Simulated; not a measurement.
**CdAg (Pm-3m): a soft mode frozen in**

Wanted: the energy along a soft mode of CdAg (Pm-3m) and the structure at the end.

Calculated with an electronic-structure code; DFT PBEsol, scalar-relativistic, plane waves, PAW; PAW set soft_1.

### 1. The structure

The structure is cubic, space group Pm-3m (No. 221). The conventional cell has a = 3.310 Å, b = 3.310 Å, c = 3.310 Å, α = 90.00°, β = 90.00°, γ = 90.00°. Nearest to Cd lie 8 Ag at 2.87 Å. Nearest to Ag lie 8 Cd at 2.87 Å. Farther neighbours are not listed.

### 2. Phonons on a q mesh

The cell comes from relaxations at this level that are not shown. Stability and thermal properties need the whole zone. Linear response on a 4×4×4 q mesh gives force constants as far as a supercell of that size would.

input.yaml reads:

```yaml
crystal:
  lattice:
    - [3.3099760441, 0.0, 0.0]
    - [0.0, 3.3099760441, 0.0]
    - [0.0, 0.0, 3.3099760441]
  atoms:
    - { symbol: Cd, position: [0.5, 0.5, 0.5] }
    - { symbol: Ag, position: [0.0, 0.0, 0.0] }
kpoints:
  mp_grid: { grid: [12, 12, 12] }
hamiltonian:
  xc: pbesol
  pseudopotentials: { kind: paw, paw: { folder: soft_1 }, xc_functional: pbe }
scf:
  occupations: { method: methfessel_paxton, width: 0.2 }
output:
  eigenvalues: true
phonons:
  method: dfpt
  qmesh: [4, 4, 4]
  temperatures: { t_max: 1000, t_step: 50 }
  qpath:
    path:
      - [[0.0, 0.0, 0.0], [0.0, 0.5, 0.0], [0.5, 0.5, 0.0], [0.0, 0.0, 0.0], [0.5, 0.5, 0.5], [0.0, 0.5, 0.0]]
      - [[0.5, 0.5, 0.5], [0.5, 0.5, 0.0]]
    npoints: 10
```

Started as:

```sh
dft run input.yaml --threads 4 --pin off --max-ram 10240MiB --backend cpu --events-out ev --progress --plain --runs-dir out
```

Numbers of over 12 decimals in the logs are rounded to 6 here.

What it wrote:

```text
Engine: dft, x86_64-unknown-linux-gnu
Pseudopotentials: kind: paw
Pseudopotential: Cd, paw, valence charge 20, recommended cutoff 420 eV (normal), soft_1/Cd.paw
Pseudopotential: Ag, paw, valence charge 19, recommended cutoff 420 eV (normal), soft_1/Ag.paw
Functional definition: PBEsol
  exchange = pbesol_x
  correlation = pbesol_c
Crystal: 2 atoms, lattice volume = 36.264 Å³
Basis set: ecut = 420 eV, 739 PW (Γ), exchange–correlation on 48×48×48 points (8 copies of the dense FFT grid, shifted against one another)
Bands: 24, of which v1, the nominal top of the filled ones, is band 20 counted from 1 (19 counted from 0)
Symmetry: 48 space group operations
k-points: 84 of 1728
Non-local potential: Cd, projectors of the file, l = 0: 3, l = 1: 2, l = 2: 2, l = 3: 1
Non-local potential: Ag, projectors of the file, l = 0: 3, l = 1: 2, l = 2: 2, l = 3: 1
PAW form: soft (Blöchl's): semilocal exchange-correlation on the pseudo side does not see the compensation charge
PAW frozen core: Cd, regenerated for the run's functional, and the local potential with it (the file was generated under x = pbe(κ = 0.804, μ = 0.219515), c = pbe(β = 0.066725))
PAW frozen core: Ag, regenerated for the run's functional, and the local potential with it (the file was generated under x = pbe(κ = 0.804, μ = 0.219515), c = pbe(β = 0.066725))
PAW one-centre angular grid: Cd, 590 points (default); XC on 64 Gauss nodes
PAW one-centre angular grid: Ag, 590 points (default); XC on 64 Gauss nodes
Initial density: superposition of atomic densities (chi_scale 0.1, normalization cell, long waves kept (reshape's long-wave potential 0.00 eV rms))
Initial wavefunctions: pseudopotential atomic-orbital guess
Functional: x = pbesol(κ = 0.804, μ = 0.123457), c = pbesol(β = 0.046)
SCF iter   1: F=—  HF=-15707.460596 eV  |F-HF|=—  |Δ(HF+E_count)|=         —  Δρ=9.27e-2  dr2=3.68e0  ethr=3.10e-3  ⟨swp⟩=4.6  Hψ=7363  notcnv=0
preconditioner: auto → Kerker (q_TF=auto, 2.762 Å⁻¹)  [metal: Δε(μ)=0.062 eV  Ē_g=12.563 eV  σ=0.200 eV  W_gap=0.26  n_scr=18 (ndim 8)  ℏωp=29.6 eV  f_vac=0.000  D(μ)=0.69/eV (n_scr^D=0)]
SCF iter   2: F=—  HF=-15706.651186 eV  |F-HF|=—  |Δ(HF+E_count)|=   8.09e-1  S|Δr|=    0.00e0  Δρ=2.42e-2  dr2=2.35e-1  ethr=3.10e-3  ⟨swp⟩=2.0  Hψ=4248  notcnv=0  defer=31
SCF iter   3: F=—  HF=-15706.596493 eV  |F-HF|=—  |Δ(HF+E_count)|=   5.47e-2  S|Δr|=    0.00e0  Δρ=1.23e-2  dr2=4.75e-2  ethr=6.03e-4  ⟨swp⟩=1.0  Hψ=2656  notcnv=0  defer=31
SCF iter   4: F=—  HF=-15706.590333 eV  |F-HF|=—  |Δ(HF+E_count)|=   6.16e-3  S|Δr|=    0.00e0  Δρ=2.93e-3  dr2=1.85e-3  ethr=1.22e-4  ⟨swp⟩=2.4  Hψ=3110  notcnv=0  defer=31
SCF iter   5: F=—  HF=-15706.590396 eV  |F-HF|=—  |Δ(HF+E_count)|=   6.32e-5  S|Δr|=    0.00e0  Δρ=7.52e-4  dr2=1.05e-4  ethr=4.74e-6  ⟨swp⟩=2.3  Hψ=3239  notcnv=0  defer=31
SCF iter   6: F=—  HF=-15706.590384 eV  |F-HF|=—  |Δ(HF+E_count)|=   1.25e-5  S|Δr|=    0.00e0  Δρ=2.24e-4  dr2=1.37e-5  ethr=2.68e-7  ⟨swp⟩=2.0  Hψ=3212  notcnv=0  defer=31
SCF iter   7: F=—  HF=-15706.590379 eV  |F-HF|=—  |Δ(HF+E_count)|=   4.68e-6  S|Δr|=    0.00e0  Δρ=3.02e-5  dr2=2.26e-7  ethr=3.53e-8  ⟨swp⟩=2.8  Hψ=3237  notcnv=0  defer=31
SCF iter   8: F=—  HF=-15706.590384 eV  |F-HF|=—  |Δ(HF+E_count)|=   5.24e-6  S|Δr|=    0.00e0  Δρ=6.14e-6  dr2=1.05e-8  ethr=5.80e-10  ⟨swp⟩=2.1  Hψ=2918  notcnv=0  defer=31
SCF iter   9: F=—  HF=-15706.590384 eV  |F-HF|=—  |Δ(HF+E_count)|=  4.20e-10  S|Δr|=    0.00e0  Δρ=5.13e-7  dr2=1.20e-10  ethr=2.70e-11  ⟨swp⟩=2.0  Hψ=2419  notcnv=0  defer=31
SCF iter  10: F=-15706.590384 eV  HF=-15706.590384 eV  |F-HF|=3.64e-12  |Δ(HF+E_count)|=  7.28e-12  S|Δr|=    0.00e0  Δρ=1.35e-7  dr2=9.13e-12  ethr=1.00e-12  ⟨swp⟩=6.6  Hψ=8630  notcnv=0
the search or the solves at the SCF's close seem to have found levels that the self-consistency loop had missed (the run counts 1). By its estimate they hold under 1e-12 electrons; where the run keeps them, the occupations were computed again with them
SCF 1 converged in 10 iterations: F = -15706.590384 eV  dr2 = 9.13e-12
  greatest PAW one-centre occupation: 1.001 electrons in one spin orbital (limit 2), on the Ag atom at site 1 (counted from 0), in its partial waves of l = 0
phonons: the bands overlap, so this run is a metal and interpolates without the dipole-dipole term. If the crystal is really an insulator or semiconductor, its LO-TO splitting is missing
NSCF: frozen V_eff on 84 k-points
WARN: eigensolver did not converge in 4 slots of this pass, the one above among them; of largest residual over every band (k=46): 1 band(s) unlocked (lowest unlocked band 23, counted from 0; max residual 6.53e-6 eV among the unlocked bands, 6.53e-6 eV over every band); of lowest unlocked band (k=21): band 23
NSCF: frozen V_eff on 196 k-points
DFPT response loops at q = (0, 0, 0) (fractional): preconditioner auto → Kerker (q_TF=auto, 2.762 Å⁻¹) (partly filled bands, converged f_vac=0.000); β = 1.00, the filter's whole step (`scf.mixing.beta` (0.50) is not read by the response loops under this deck's `scf.mixing.preconditioner`; to damp them name `kerker` or `kerker_dos`, under which they read `scf.mixing.beta`, and type it under 1.00, their step now; both keys bind the ground state too); Broyden in place of MSR1
NSCF: frozen V_eff on 1176 k-points
DFPT response loops at q = (0, 0, 0.25) (fractional): mixed as the last ones told, above
NSCF: frozen V_eff on 686 k-points
DFPT response loops at q = (0, 0, -0.5) (fractional): mixed as the last ones told, above
NSCF: frozen V_eff on 2016 k-points
DFPT response loops at q = (0, 0.25, 0.25) (fractional): mixed as the last ones told, above
NSCF: frozen V_eff on 1176 k-points
DFPT response loops at q = (0, 0.25, -0.5) (fractional): mixed as the last ones told, above
NSCF: frozen V_eff on 686 k-points
DFPT response loops at q = (0, -0.5, -0.5) (fractional): mixed as the last ones told, above
NSCF: frozen V_eff on 1872 k-points
DFPT response loops at q = (0.25, 0.25, 0.25) (fractional): mixed as the last ones told, above
NSCF: frozen V_eff on 2016 k-points
DFPT response loops at q = (0.25, 0.25, -0.5) (fractional): mixed as the last ones told, above
NSCF: frozen V_eff on 1176 k-points
DFPT response loops at q = (0.25, -0.5, -0.5) (fractional): mixed as the last ones told, above
NSCF: frozen V_eff on 392 k-points
DFPT response loops at q = (-0.5, -0.5, -0.5) (fractional): mixed as the last ones told, above
SCF converged after 10 iterations
Stability not checked: this state was not tested for a lower state beside it, because cold or Methfessel-Paxton smearing, or corrected tetrahedra, fill the levels in a way that the test cannot read (fill_not_monotonic; see scf.lower_state_search)
Free energy (F): -15706.590384 eV
Harris-Foulkes:  -15706.590384 eV  (|F-HF|=3.64e-12)
Internal energy: -15706.590937 eV  (E = F + TS)
E sigma→0 (E₀):  -15706.590522 eV
Entropy (-TS):   0.000552 eV (0.276 meV/atom)
Fermi energy:    16.936628 eV
--- Per-component energies (eV) ---
  E_band       = -595.999252
  E_kinetic    = 908.277319
  E_local      = -4828.832696  (includes V_loc(G=0)·N_el)
  E_nonlocal   = 155.834263
  E_hartree    = 2309.814641
  E_xc         = -314.731943
  E_vxc        = -398.155755  (∫ρ·V_xc dr)
  E_paw        = -7915.271171  (= ΣΔE_a)
  E_vpaw       = -1052.752391  (= ΣTr[D̂ρ^β])
  E_aug_tail   = 0.000618  (compensation charges beyond the density's cutoff)
  E_ewald      = -6022.346669
  E_core_change = 0.664701  (= ΣΔE_core)
  E_smearing   = 0.000552  (= −TS)
  E_closure    = -0.000000  (closes the sum)
  Σ components = -15706.590384   (vs F -15706.590384, Δ=0.00e0)
--- Band table (eV; the first three rows and the last of 84) ---
  k-point 0: bands = [... 16 lower, 12.6732, 12.6732, 12.6732, 21.9813, 21.9813, 21.9813, 26.7931, 27.8996]
  k-point 1: bands = [... 16 lower, 12.6191, 12.6191, 12.6609, 21.1372, 22.1775, 22.1775, 27.1016, 27.9181]
  k-point 2: bands = [... 16 lower, 12.4775, 12.4775, 12.6270, 19.4721, 22.7437, 22.7437, 27.2534, 27.9752]
  k-point 83: bands = [... 16 lower, 12.9501, 12.9501, 19.4345, 21.1550, 21.1550, 21.1550, 21.3249, 21.3249]
--- Phonons (Γ-DFPT): 2 representative perturbations + reference (Σ response iterations 6) ---
  ASR residual: 9.764e-5 → 0.000e0 eV/Å²; symmetrization residual: 2.308e-5 eV/Å²
  ASR residual per site (eV/Å²): 9.76e-5 1.24e-5
  Γ frequencies (cm⁻¹): 0.00 0.00 0.00 135.73 135.73 135.73
--- Phonons (arbitrary-q DFPT): 10 irreducible q on the 4×4×4 mesh ---
  q = [0.0000, 0.0000, 0.0000] (star 1, of the zone-centre solve; hermiticity 1.24e-5, symmetrization 8.00e-12): -0.00 -0.00 0.00 135.73 135.73 135.73
  q = [0.0000, 0.0000, 0.2500] (star 6, 4 solved perturbations in 1848 linear systems a pass and spin channel, the states on 588 of 1728 k-point pairs; hermiticity 8.20e-6, symmetrization 3.56e-12): 54.58 54.58 72.07 126.05 126.05 136.71
  q = [0.0000, 0.0000, -0.5000] (star 3, 4 solved perturbations in 1078 linear systems a pass and spin channel, the states on 343 of 1728 k-point pairs; hermiticity 8.70e-10, symmetrization 1.43e-8): 94.36 94.36 96.20 96.20 106.13 123.34
  q = [0.0000, 0.2500, 0.2500] (star 12, 4 solved perturbations in 3108 linear systems a pass and spin channel, the states on 1008 of 1728 k-point pairs; hermiticity 7.26e-6, symmetrization 1.12e-12): -6.37 73.45 94.94 116.30 116.93 148.96
  q = [0.0000, 0.2500, -0.5000] (star 12, 6 solved perturbations on 588 of 1728 k-point pairs; hermiticity 2.31e-6, symmetrization 4.42e-8): 49.19 52.27 98.11 98.60 143.85 148.90
  q = [0.0000, -0.5000, -0.5000] (star 3, 4 solved perturbations in 1078 linear systems a pass and spin channel, the states on 343 of 1728 k-point pairs; hermiticity 3.26e-6, symmetrization 1.33e-10): -16.99 -16.99 100.41 104.07 160.38 160.38
  q = [0.2500, 0.2500, 0.2500] (star 8, 2 solved perturbations on 936 of 1728 k-point pairs; hermiticity 1.87e-6, symmetrization 6.62e-12): 49.18 49.18 77.94 131.60 135.56 135.56
  q = [0.2500, 0.2500, -0.5000] (star 12, 4 solved perturbations in 3108 linear systems a pass and spin channel, the states on 1008 of 1728 k-point pairs; hermiticity 2.26e-6, symmetrization 3.74e-8): 46.50 53.90 92.91 104.86 142.58 147.77
  q = [0.2500, -0.5000, -0.5000] (star 6, 4 solved perturbations in 1848 linear systems a pass and spin channel, the states on 588 of 1728 k-point pairs; hermiticity 1.05e-6, symmetrization 1.51e-9): 46.83 46.83 93.68 102.47 144.59 144.59
  q = [-0.5000, -0.5000, -0.5000] (star 1, 2 solved perturbations on 196 of 1728 k-point pairs; hermiticity 3.42e-13, symmetrization 3.35e-12): 98.59 98.59 98.59 115.82 115.82 115.82
  sum rule: each row above includes the acoustic sum rule's correction from the zone centre's row sums; it moved no ω² by more than (0.49 cm⁻¹)²
  mesh force constants: q→R imaginary residual 4.12e-18; ASR residual 9.764e-5 → 0.000e0 eV/Å²; symmetrization residual 5.329e-15 eV/Å²
  interpolated dispersion: 62 rows × 6 modes
  density of states and harmonic sums: on the 20×20×20 q-mesh, interpolated from the force constants of a 4×4×4 supercell (no non-analytic term)
  largest difference from the sums on the solved wave vectors: F 9.21e-2 eV, S 1.15e-4 and C_V 2.34e-5 eV/K
  zero-point energy: 0.035759 eV/cell   skipped modes (ω ≤ 0): 26, of them read as no rigid motion or as one in doubt: 23 (5.775e-2 modes/cell left out, lowest -16.99 cm⁻¹)   left out of the sums: 9.69e-3 of the cell's modes: C_V's classical limit lies that fraction below 3 k_B per atom; for a crystal, a wire or a layer, F and S can be off by more, and a phonons.interpolated_qmesh denser along its periods is the remedy for the sampling
```

Elapsed: 3.6 min, on 4 threads of Intel Xeon Platinum 8488C (Sapphire Rapids), shared host; peak memory 2.2 GiB.

This step gave:

* volume per atom: 18.13 Å³
* gap on the k-mesh: 0 eV
* sum-rule residual before enforcement: 9.76e-5 eV/Å²
* lowest frequency on the path: -16.99 cm⁻¹
* point group: m-3m
* highest frequency on the path or at a solved wavevector: 160.4 cm⁻¹
* highest optical mode at the zone centre (no LO-TO term): 135.7 cm⁻¹
* lowest optical zone-centre mode: 135.7 cm⁻¹
* lowest mode on the q mesh (acoustic modes at Γ apart): -16.99 cm⁻¹

Frequencies (cm⁻¹) solved at each irreducible wavevector; negative means imaginary. Frequencies by wavevector, by row:

```
q in reciprocal lattice units  star  mode 1  mode 2  mode 3  mode 4  mode 5  mode 6
                        0 0 0     1       0       0       0   135.7   135.7   135.7
                     0 0 0.25     6    54.6    54.6    72.1     126     126   136.7
                     0 0 -0.5     3    94.4    94.4    96.2    96.2   106.1   123.3
                  0 0.25 0.25    12    -6.4    73.5    94.9   116.3   116.9     149
                  0 0.25 -0.5    12    49.2    52.3    98.1    98.6   143.8   148.9
                  0 -0.5 -0.5     3     -17     -17   100.4   104.1   160.4   160.4
               0.25 0.25 0.25     8    49.2    49.2    77.9   131.6   135.6   135.6
               0.25 0.25 -0.5    12    46.5    53.9    92.9   104.9   142.6   147.8
               0.25 -0.5 -0.5     6    46.8    46.8    93.7   102.5   144.6   144.6
               -0.5 -0.5 -0.5     1    98.6    98.6    98.6   115.8   115.8   115.8
```

Interpolated from a 4×4×4 q mesh. The phonon branches at the labelled points (cm⁻¹):

```
    point  branch 1  branch 2  branch 3  branch 4  branch 5  branch 6
        Γ         0         0         0       136       136       136
  halfway        55        55        72       126       126       137
        X        94        94        96        96       106       123
  halfway        49        52        98        99       144       149
        M       -17       -17       100       104       160       160
  halfway        -6        74        95       116       117       149
        Γ         0         0         0       136       136       136
  halfway        49        49        78       132       136       136
        R        99        99        99       116       116       116
  halfway        46        54        93       105       143       148
        X        94        94        96        96       106       123
jump to R        99        99        99       116       116       116
  halfway        47        47        94       102       145       145
        M       -17       -17       100       104       160       160
```

The phonon branches as a text plot (rows in cm⁻¹):

```
    157 |           *******                                   ***
    149 |           *      ***                      **
    142 |          *      *   ***        ***      *****     **
    135 |******   **       **   *********** *    **   **   *
    127 |   *  * **            **   *      ***   *     **
    120 |    *  *            ***             *  *        **
    112 |     *  *         ** *      ***      *****     * **
    105 |      **    ******                        ***   *  **  *
     98 |       **********   **        *      ****    ******  ***
     90 |     ** *        *          **      *  * ***** * * **
     83 |    *             **               **          *
     75 |   * *   *        *** *        *        *     *   *
     68 |         *                 *    ****         *
     61 |    *     *      *   *          ***      *  **     *
     53 |   *                   *                  ***
     46 |  *                   *       **          **        *
     38 |           *    *           **
     31 | **         *          *  *
     24 | *          *           *  *                         *
     16 |*            * *      *** *
      9 |*                    *  *
      1 |                         *                            *
     -6 |                    *
    -13 |              ******                                   *
         Γ      X      M          Γ            R        X|R     M
```

Symmetry leaves 10 wavevectors to solve. The lowest mode among them, the acoustic zeros apart, lies at q = (0, -0.5, -0.5) and is imaginary, 17.0i cm⁻¹, so the energy falls along it.

### 3. The mode frozen in, largest atomic shift 0 Å

The mode followed lies at q = (0, -0.5, -0.5) with frequency 17.0i cm⁻¹ and is 2-fold degenerate, the softest among the wavevectors solved. At small amplitude the distorted cell has space group no. 65 by a symmetry search on the positions. The undistorted cell that holds it gives the zero of energy on the same k mesh.

System of this step: CdAg. It takes space group Pm-3m (No. 221, cubic). Conventional cell: a = 3.310 Å, b = 3.310 Å, c = 3.310 Å, α = 90.00°, β = 90.00°, γ = 90.00°. Nearest to Cd lie 8 Ag at 2.87 Å. Nearest to Ag lie 8 Cd at 2.87 Å. Farther neighbours are not listed.

input.yaml, the sections that differ from step 2:

```yaml
crystal:
  lattice:
    - [-3.3099760441, 0.0, 0.0]
    - [0.0, -3.3099760441, -3.3099760441]
    - [0.0, -3.3099760441, 3.3099760441]
  atoms:
    - { symbol: Cd, position: [0.5, 0.0, 0.5] }
    - { symbol: Cd, position: [0.5, 0.5, 0.0] }
    - { symbol: Ag, position: [1.0, 0.5, 0.5] }
    - { symbol: Ag, position: [1.0, 0.0, 0.0] }
kpoints:
  mp_grid: { grid: [12, 10, 10] }
output:
  forces: true
  stress: true
  eigenvalues: true
# hamiltonian, scf: as in step 2
# phonons: removed
```

What it wrote:

```text
[...]
Crystal: 4 atoms, lattice volume = 72.528 Å³
Basis set: ecut = 420 eV, 1459 PW (Γ), exchange–correlation on 48×64×64 points (8 copies of the dense FFT grid, shifted against one another)
Bands: 47, of which v1, the nominal top of the filled ones, is band 39 counted from 1 (38 counted from 0)
Symmetry: 32 space group operations
[...]
k-points: 147 of 1200
[...]
k-point 0: bands = [... 35 lower, 12.6707, 12.9230, 15.4409, 15.4409, 18.4760, 18.8994, 21.9808, 21.9808, ... 4 higher]
  k-point 1: bands = [... 35 lower, 12.6668, 12.8351, 14.8640, 15.6249, 18.6522, 19.4705, 21.6923, 21.7332, ... 4 higher]
  k-point 2: bands = [... 35 lower, 12.6336, 12.6570, 13.8182, 16.1086, 18.7600, 20.9366, 21.0678, 21.1009, ... 4 higher]
  k-point 146: bands = [... 35 lower, 12.9223, 15.4405, 15.4405, 15.4407, 15.4407, 18.4760, 18.4760, 18.8994, ... 4 higher]
[key lines of the parts left out:]
SCF converged after 8 iterations
Free energy (F): -31413.189259 eV
Fermi energy:    16.979917 eV
P = ⅓ Tr σ = -0.1222 GPa (-1.222 kbar)
```

Wall time 3.5 s (4 threads); peak memory 0.67 GiB.

Numbers from this step:

* pressure: -0.1222 GPa
* energy from the undistorted cell: 0 meV/atom

The run ends at a pressure of -0.12 GPa.

[end of part 1 of 3]

[Logs are printed without paths, hosts, clocks, repeated set-up lines and the standing remarks that a program may print on its own settings, such as how far it seeks lower states.]

[Hosts, paths, dates, database ids (printed as entryN), source tags and the programs' standing remarks are cut or masked in the printed files.]
